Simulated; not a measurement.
# CaSi2 (P-3m1): electron–phonon coupling and resistivity, part 3 of 4

Each step names its level of theory.

So far. Step 4 (Relaxing tightly for phonons): The largest force is now 9.0e-4 eV/Å and the largest stress component 0.0095 GPa, small enough for phonons. Step 5 (Lattice stability: q 2×2×2, k 6×6×4): Among the solved wavevectors the lowest mode, translations apart, is 92.8 cm⁻¹, so these are real on this k mesh.

## (6) Coupling and resistivity: q 2×2×2, k 6×6×4, scattering 8×8×8

Level of this step: DFT PBEsol, scalar-relativistic, plane waves, PAW; PAW set soft_1.

The cheapest meshes give a first estimate and the cost of a run.

input.yaml

```yaml
crystal:
  lattice:
    - [3.8758464709, 0.0, 0.0]
    - [-1.9379232355, 3.3565815049, 0.0]
    - [0.0, 0.0, 4.7917788721]
  atoms:
    - { symbol: Ca, position: [0.0, 0.0, 0.0] }
    - { symbol: Si, position: [0.3333333333, 0.6666666667, 0.4149618842] }
    - { symbol: Si, position: [0.6666666667, 0.3333333333, 0.5850381158] }
kpoints:
  mp_grid: { grid: [6, 6, 4] }
hamiltonian:
  xc: pbesol
  pseudopotentials: { kind: paw, paw: { folder: soft_1 }, xc_functional: pbe }
scf:
  occupations: { method: methfessel_paxton, width: 0.2 }
output:
  eigenvalues: true
phonons:
  method: dfpt
  qmesh: [2, 2, 2]
  temperatures: { t_max: 1000, t_step: 50 }
  qpath:
    path:
      - [[0.0, 0.0, 0.0], [0.5, 0.0, 0.0], [0.33333333, 0.33333333, 0.0], [0.0, 0.0, 0.0], [0.0, 0.0, 0.5], [0.5, 0.0, 0.5], [0.33333333, 0.33333333, 0.5], [0.0, 0.0, 0.5]]
      - [[0.5, 0.0, 0.5], [0.5, 0.0, 0.0]]
      - [[0.33333333, 0.33333333, 0.5], [0.33333333, 0.33333333, 0.0]]
    npoints: 10
  electrical_resistivity:
    mesh: [8, 8, 8]
    temperatures: [20.0, 50.0, 77.0, 100.0, 150.0, 200.0, 300.0, 400.0, 600.0, 800.0]
  superconductivity: { mesh: [8, 8, 8], eliashberg_equations: false }
  electron_occupations: "off"
```

The run is started by

```
$ dft run input.yaml --threads 4 --pin off --max-ram 12288MiB --backend cpu --events-out ev --progress --plain --runs-dir out
```

Numbers of over 12 decimals in the logs are rounded to 6 here.

What it wrote:

```text
[...]
Crystal: 3 atoms, lattice volume = 62.339 Å³
Basis set: ecut = 420 eV, 1241 PW (Γ), exchange–correlation on 54×54×72 points (8 copies of the dense FFT grid, shifted against one another)
Bands: 13, of which v1, the nominal top of the filled ones, is band 9 counted from 1 (8 counted from 0)
Symmetry: 12 space group operations
k-points: 24 of 144
[...]
SCF iter   1: F=—  HF=-3038.279995 eV  |F-HF|=—  |Δ(HF+E_count)|=         —  Δρ=3.29e-2  dr2=1.09e0  ethr=3.10e-3  ⟨swp⟩=7.1  Hψ=2209  notcnv=0
[...]
SCF iter   9: F=-3037.945281 eV  HF=-3037.945281 eV  |F-HF|=0.00e0  |Δ(HF+E_count)|=  6.55e-11  S|Δr|=    0.00e0  Δρ=1.08e-7  dr2=5.34e-12  ethr=1.00e-12  ⟨swp⟩=6.2  Hψ=1483  notcnv=0
SCF 1 converged in 9 iterations: F = -3037.945281 eV  dr2 = 5.34e-12
[...]
SCF iter   4: F=-3037.945281 eV  HF=-3037.945281 eV  |F-HF|=3.18e-12  |Δ(HF+E_count)|=  1.36e-12  S|Δr|=    0.00e0  Δρ=7.49e-8  dr2=3.42e-12  ethr=1.00e-12  ⟨swp⟩=2.6  Hψ=688  notcnv=0
SCF 2 converged in 4 iterations: F = -3037.945281 eV  dr2 = 3.42e-12
[...]
SCF iter   1: F=—  HF=-3038.279995 eV  |F-HF|=—  |Δ(HF+E_count)|=         —  Δρ=3.29e-2  dr2=1.09e0  ethr=3.10e-3  ⟨swp⟩=7.1  Hψ=2209  notcnv=0
[...]
SCF iter   9: F=-3037.945281 eV  HF=-3037.945281 eV  |F-HF|=9.09e-13  |Δ(HF+E_count)|=  6.55e-11  S|Δr|=    0.00e0  Δρ=1.07e-7  dr2=5.26e-12  ethr=1.00e-12  ⟨swp⟩=3.0  Hψ=715  notcnv=0
SCF 3 converged in 9 iterations: F = -3037.945281 eV  dr2 = 5.26e-12
[...]
SCF converged after 9 iterations
[...]
Free energy (F): -3037.945281 eV
[...]
Internal energy: -3037.939947 eV  (E = F + TS)
E sigma→0 (E₀):  -3037.943947 eV
Entropy (-TS):   -0.005333 eV (-1.778 meV/atom)
Fermi energy:    8.176639 eV
[...]
--- Band table (eV; the first three rows and the last of 24) ---
  k-point 0: bands = [... 5 lower, 4.2840, 6.3027, 6.5790, 6.5790, 9.4151, 10.2846, 10.2846, 11.5634]
  k-point 1: bands = [... 5 lower, 2.9934, 6.7358, 6.7358, 8.0709, 9.4897, 9.4897, 9.5596, 11.1561]
  k-point 2: bands = [... 5 lower, 2.1905, 6.9293, 6.9293, 9.0201, 9.0201, 9.6866, 10.3385, 10.5011]
  k-point 23: bands = [... 5 lower, -0.0504, 3.3433, 5.6466, 5.6466, 9.0315, 11.4792, 11.4792, 12.5505]
[...]
ASR residual: 2.047e-5 → 0.000e0 eV/Å²; symmetrization residual: 1.622e-7 eV/Å²
  ASR residual per site (eV/Å²): 2.05e-5 1.42e-5 1.42e-5
  Γ frequencies (cm⁻¹): 0.00 0.00 0.00 187.55 187.55 219.68 266.42 432.35 432.35
--- Phonons (arbitrary-q DFPT): 4 irreducible q on the 2×2×2 mesh ---
[...]
interpolated dispersion: 93 rows × 9 modes
[...]
--- Electrical resistivity: potentials and phonons of a 2×2×2 supercell ---
  scattering by harmonic phonons alone, with no dipole-dipole term; scattering by other electrons, impurities, surfaces and spin disorder is left out, and so is spin–orbit coupling
  the resistivity is that of a variational response, whose dependence on the energy is improved iteratively
  at the Fermi level of each mesh (of a tensor a third of its trace):
           mesh   spin    states/(eV spin)  plasma energy (eV)         λ      λ_tr    ħω_log (meV)
          8×8×8                     0.3069              3.2199    0.2270    0.2404          21.971
          4×4×4                     0.3853              2.4994    0.2604    0.2596          25.075
  resistivity on the deck's mesh, µΩ·cm:
     T (K)       trace/3  mesh converged            xx            yy            zz    lowest order   relaxation time
     20.00     2.7837e-2              no     2.3245e-2     2.3245e-2     3.7022e-2       7.2985e-2         3.4298e-2
     50.00     8.3850e-1              no     6.9129e-1     6.9129e-1      1.1329e0        1.2538e0         8.8670e-1
     77.00      2.5910e0              no      2.1632e0      2.1632e0      3.4465e0        3.2862e0          2.6453e0
    100.00      4.6012e0              no      3.8435e0      3.8435e0      6.1166e0        5.4241e0          4.6387e0
    150.00      9.7187e0              no      8.0834e0      8.0834e0      1.2989e1        1.0615e1          9.6974e0
    200.00      1.5098e1              no      1.2537e1      1.2537e1      2.0221e1        1.5984e1          1.5014e1
    300.00      2.5592e1              no      2.1254e1      2.1254e1      3.4269e1        2.6533e1          2.5393e1
    400.00      3.5655e1              no      2.9641e1      2.9641e1      4.7683e1        3.6770e1          3.5354e1
    600.00      5.5101e1              no      4.5911e1      4.5911e1      7.3482e1        5.6774e1          5.4611e1
    800.00      7.4202e1              no      6.1939e1      6.1939e1      9.8729e1        7.6703e1          7.3532e1
  mean free path at 20 K (of a tensor a third of its trace): 18762 nm by what each carries, 12469 by the Fermi surface alone
  Hall coefficient in a weak field at 20 K (a third of the trace): 7.163e-10 m³/C (how far it moves between the two finest meshes is not known); by each state's relaxation time: 4.020e-10 m³/C; by a constant relaxation time: -3.206e-10 m³/C
[...]
the resistivity times a path that all electrons share, by the Fermi surface of the deck's mesh alone (a third of the trace): 3.397e-15 Ω·m²
  not converged in the mesh (λ; λ_tr; the resistivity at 20 K by 60.25 %; the resistivity at 50 K by 53.67 %; the resistivity at 77 K by 81.93 %; the resistivity at 100 K by 96.88 %; the resistivity at 150 K by 115.98 %; the resistivity at 200 K by 125.51 %; the resistivity at 300 K by 132.93 %; the resistivity at 400 K by 134.68 %; the resistivity at 600 K by 133.15 %; the resistivity at 800 K by 129.65 %): between  [...]
  vibrations of 8 cells: unjudged by the run; compare a larger repeat
  the changes of the potential over all sites missed a rigid shift's by 0.00 % (the site terms' by 0.02 %)
  between the force constants' wavevectors the phonons are obtained by Fourier interpolation alone: phonons.electron_occupations is off
--- Superconductivity: potentials and phonons of a 2×2×2 supercell ---
  pairing by harmonic phonons, in the closed forms alone; spin fluctuations are left out, and so is spin–orbit coupling
           mesh         λ    ħω_log (meV)  μ* declared at (meV)
          8×8×8    0.2270          21.971               29.262
          4×4×4    0.2604          25.075               31.627
  λ by the species' shares of the modes' patterns: Ca 0.0789, Si 0.1481
  transition temperature on the deck's mesh (K), isotropic and anisotropic, restricted to the Fermi surface (FSR) and over the full bandwidth (FBW), and the last with the density of states resolved in a narrower window:
        μ*   McMillan   Allen–Dynes      iso. FSR      iso. FBW    aniso. FSR    aniso. FBW  narrow window
      0.08      0.018         0.018             -             -             -             -              -
      0.10      0.003         0.003             -             -             -             -              -
      0.12      0.000         0.000             -             -             -             -              -
      0.13      0.000         0.000             -             -             -             -              -
      0.14      0.000         0.000             -             -             -             -              -
      0.16      0.000         0.000             -             -             -             -              -
      0.20          -             -             -             -             -             -              -
  not judged without the Eliashberg equations: between neighbouring meshes, the two finest first, λ moves by 14.72 %
  vibrations of 8 cells: unjudged by the run; compare a larger repeat
[...]
```

Run time: 38 s. Hardware: 4 threads of Arm Neoverse V1, shared host; peak memory 0.72 GiB; 2.4 min of CPU time.

This step gave:

```
resistivity at 300 K                 : 25.59 μΩ cm, mean of the axes
coupling constant λ                  : 0.227
density of states at the Fermi level : 0.3069 states/eV a spin and cell
log mean phonon energy ħω_log        : 21.97 meV
transport coupling constant λ_tr     : 0.2374, 0.2374, 0.2463 (xx, yy, zz)
Drude plasma energy                  : 3.424, 3.424, 2.767 eV (xx, yy, zz)
resistivity times mean free path     : 30.86, 30.86, 40.18 × 10⁻¹⁶ Ω m² (xx, yy, zz)
second-moment phonon energy ħω₂      : 29.26 meV
```

Some points of the scattering mesh along the symmetry lines, up to three branches each (those of largest λ), at most 39 rows; the frequencies are those of the scattering step, which can differ from the solved and plainly interpolated ones; single rows converge slowly. Mode couplings:

| q1 | q2 | q3 | branch | ħω (meV) | λ_q | half width (meV) |
| --- | --- | --- | --- | --- | --- | --- |
| 0.375 | 0.25 | 0 | 1 | 12.91 | 0.018 | 0.00289 |
| 0.375 | 0.25 | 0 | 3 | 15.04 | 0.0311 | 0.00678 |
| 0.375 | 0.25 | 0 | 9 | 52.11 | 0.0396 | 0.104 |
| 0 | 0 | 0.25 | 3 | 10.38 | 0.228 | 0.0236 |
| 0 | 0 | 0.25 | 6 | 24.79 | 0.119 | 0.0703 |
| 0 | 0 | 0.25 | 7 | 34.33 | 0.127 | 0.144 |
| 0.375 | 0 | 0.5 | 1 | 11.49 | 0.0516 | 0.00656 |
| 0.375 | 0 | 0.5 | 5 | 25.64 | 0.0446 | 0.0283 |
| 0.375 | 0 | 0.5 | 6 | 26.54 | 0.0613 | 0.0416 |
| 0 | 0 | 0.5 | 5 | 17.1 | 0.311 | 0.0875 |
| 0 | 0 | 0.5 | 7 | 35.29 | 0.0957 | 0.115 |
| 0 | 0 | 0.5 | 8 | 54.41 | 0.0188 | 0.0538 |
| 0.5 | 0 | 0 | 5 | 22.06 | 0.0892 | 0.0418 |
| 0.5 | 0 | 0 | 7 | 46.47 | 0.0178 | 0.0371 |
| 0.5 | 0 | 0 | 8 | 46.49 | 0.0369 | 0.0768 |

Some states were left unconverged by the eigensolver. By its own test the run is not converged in the mesh. λ = 0.227 and 25.6 μΩ cm at 300 K. The run's own test puts 133 % between its two finest meshes on the component of the resistivity at 300 K that moves most, so it is not converged. By the run's own test λ moves by 15 % between its two finest scattering meshes.

## (7) Resistivity: q 3×3×2, k 6×6×4, scattering 12×12×8

The next rung changes the q mesh, which sets the reach of the force constants and couplings; the scattering mesh, which samples the Fermi surface; the phonon self-energy between the q points, now taken in.

input.yaml: that of step 6 with these lines changed.

```diff
@@ -20,3 +20,3 @@
   method: dfpt
-  qmesh: [2, 2, 2]
+  qmesh: [3, 3, 2]
   temperatures: { t_max: 1000, t_step: 50 }
@@ -29,5 +29,4 @@
   electrical_resistivity:
-    mesh: [8, 8, 8]
+    mesh: [12, 12, 8]
     temperatures: [20.0, 50.0, 77.0, 100.0, 150.0, 200.0, 300.0, 400.0, 600.0, 800.0]
-  superconductivity: { mesh: [8, 8, 8], eliashberg_equations: false }
-  electron_occupations: "off"
+  superconductivity: { mesh: [12, 12, 8] }
```

What it wrote:

```text
[...]
Crystal: 3 atoms, lattice volume = 62.339 Å³
Basis set: ecut = 420 eV, 1241 PW (Γ), exchange–correlation on 54×54×72 points (8 copies of the dense FFT grid, shifted against one another)
Bands: 13, of which v1, the nominal top of the filled ones, is band 9 counted from 1 (8 counted from 0)
Symmetry: 12 space group operations
k-points: 24 of 144
[...]
not converged in the mesh (λ): between neighbouring meshes, the two finest first, λ moves by 5.31 % and the anisotropic transition temperature over the full bandwidth at μ* = 0.13 by nothing (neither mesh has one); converged means that the two finest part by at most 2.00 % and 5.00 %
  vibrations of 18 cells: unjudged by the run; compare a larger repeat
[...]
[key lines of the parts left out:]
SCF converged after 9 iterations
Free energy (F): -3037.945281 eV
Fermi energy:    8.176639 eV
```

It took 6.6 min on 4 threads; peak memory 3.3 GiB.

Numbers from this step:

```yaml
zero_point_energy: 0.1293 eV/cell
debye_temperature_second_moment: 481 K
resistivity_at_300_k: 20.66 μΩ cm, mean of the axes
coupling_constant_lambda: 0.2305
density_of_states_at_the_fermi_level: 0.313 states/eV a spin and cell
log_mean_phonon_energy_omega_log: 21.37 meV
transport_coupling_constant_lambda_tr: 0.2422, 0.2422, 0.2314 (xx, yy, zz)
drude_plasma_energy: 3.957, 3.957, 2.887 eV (xx, yy, zz)
resistivity_times_mean_free_path: 25.5, 25.5, 39.29 × 10⁻¹⁶ Ω m² (xx, yy, zz)
second_moment_phonon_energy_omega: 29.15 meV
```

Phonon-limited, linearised Boltzmann equation on a 12x12x8 mesh. Table of resistivity by temperature; values in μΩ cm:

| temperature (K) | along x | along z |
| --- | --- | --- |
| 20 | 0.0193 | 0.0235 |
| 50 | 0.562 | 0.861 |
| 77 | 1.73 | 2.74 |
| 100 | 3.03 | 4.96 |
| 150 | 6.28 | 10.8 |
| 200 | 9.68 | 17.1 |
| 300 | 16.3 | 29.3 |
| 400 | 22.7 | 41.0 |
| 600 | 35.2 | 63.8 |
| 800 | 47.4 | 86.4 |

Some states were left unconverged by the eigensolver. By its own test the run is not converged in the mesh. λ = 0.231 and 20.7 μΩ cm at 300 K, against 0.227 and 25.6 in the run with q 2×2×2, k 6×6×4, scattering 8×8×8 (+1.5 % and -19.3 %). The run's own test puts 104 % between its two finest meshes on the component of the resistivity at 300 K that moves most, more than that change.

## (8) Relaxing tightly for phonons (LDA, PAW)

The cell is relaxed at this level, with tight thresholds.

This step: DFT LDA, scalar-relativistic, plane waves, PAW; PAW set soft_1.

input.yaml, the sections that differ from step 7:

```yaml
kpoints:
  mp_grid: { grid: [9, 9, 6] }
hamiltonian:
  xc: lda
  pseudopotentials: { kind: paw, paw: { folder: soft_1 }, xc_functional: pbe }
output:
  forces: true
  stress: true
  eigenvalues: true
relax:
  adjacent_minimum: "off"
  f_tol: 0.001
  max_steps: 60
  cell: { stress_tol: 0.01 }
# crystal, scf: as in step 7
# phonons: removed
```

Total energies of two functionals don't compare.

What it wrote:

```text
[the first part of the log is left out]
  E_paw        = -1792.846467  (= ΣΔE_a)
  E_vpaw       = -77.346958  (= ΣTr[D̂ρ^β])
  E_aug_tail   = 0.000070  (compensation charges beyond the density's cutoff)
  E_ewald      = -919.685440
  E_core_change = 0.451828  (= ΣΔE_core)
  E_smearing   = -0.003079  (= −TS)
  E_closure    = -0.000000  (closes the sum)
  Σ components = -2991.240351   (vs F -2991.240351, Δ=0.00e0)
--- Forces (eV/Å), atoms counted from 1 ---
  atom   1  Ca     0.00000000    -0.00000000     0.00000000
  atom   2  Si     0.00000000    -0.00000000    -0.00021015
  atom   3  Si    -0.00000000     0.00000000     0.00021015
  max |Σ_I F_I| component: 3.70e-17 eV/Å
--- Stress (GPa, compression-positive) ---
        0.000456      -0.000000       0.000000
       -0.000000       0.000456      -0.000000
        0.000000       0.000000      -0.005541
  P = ⅓ Tr σ = -0.0015 GPa (-0.015 kbar)
--- Band table (eV; the first three rows and the last of 62) ---
[...]
--- Relaxed structure (5 steps of the walk, 5 accepted, 1 SCFs on fresh bases) ---
[...]
cell:  # Å, volume = 60.3616 Å³
    - [3.847001, 2.8652698264109925e-11, -1.7634976881749774e-18]
    - [-1.923500, 3.331600, -1.763497688220479e-18]
    - [-2.1802439871174776e-18, -3.776293358713923e-18, 4.709614]
  atoms:
    - { symbol: Ca, position: [0, 0, 0] }
    - { symbol: Si, position: [0.333333, 0.666667, 0.413897] }
    - { symbol: Si, position: [0.666667, 0.333333, 0.586103] }
```

Elapsed: 5.1 s, on 4 threads; peak memory 0.36 GiB.

The steps of the relaxation:

| step | energy less that of the first step (eV) | largest force component (eV/Å) | pressure (GPa) | volume (Å³) |
| --- | --- | --- | --- | --- |
| 1 | 0.0000 | 0.0316 | -1.98 | 62.34 |
| 2 | -0.0111 | 0.0930 | 0.11 | 60.35 |
| 3 | -0.0122 | 0.0443 | -0.13 | 60.49 |
| 4 | -0.0124 | 0.0095 | -0.06 | 60.40 |
| 5 | -0.0125 | 0.0002 | 0.00 | 60.36 |
| 6 | -0.0124 | 0.0002 | 0.00 | 60.36 |

The log counts 1 steps on a newly chosen plane-wave basis, not all of them marked here; energy and pressure can jump at such steps.

| conventional cell, symmetrised | before | after | change |
| --- | --- | --- | --- |
| a (Å) | 3.876 | 3.847 | -0.7 % |
| b (Å) | 3.876 | 3.847 | -0.7 % |
| c (Å) | 4.792 | 4.710 | -1.7 % |
| volume (Å³/atom) | 20.78 | 20.12 | -3.2 % |

The relaxed structure:

```xyz
3
Lattice="3.8470 0.0000 0.0000 -1.9235 3.3316 0.0000 0.0000 0.0000 4.7096" Properties=species:S:1:pos:R:3 pbc="T T T"
Ca    0.0000    0.0000    0.0000
Si    0.0000    2.2211    1.9493
Si    1.9235    1.1105    2.7603
```

Numbers from this step:

```
pressure        : -0.001543 GPa
volume per atom : 20.12 Å³/atom
```

The largest force is now 2.1e-4 eV/Å and the largest stress component 0.0055 GPa, small enough for phonons.

[end of part 3 of 4]

[Logs are printed without paths, hosts, clocks, repeated set-up lines and the standing remarks that a program may print on its own settings, such as how far it seeks lower states.]

[Hosts, paths, dates, database ids (printed as entryN), source tags and the programs' standing remarks are cut or masked in the printed files.]
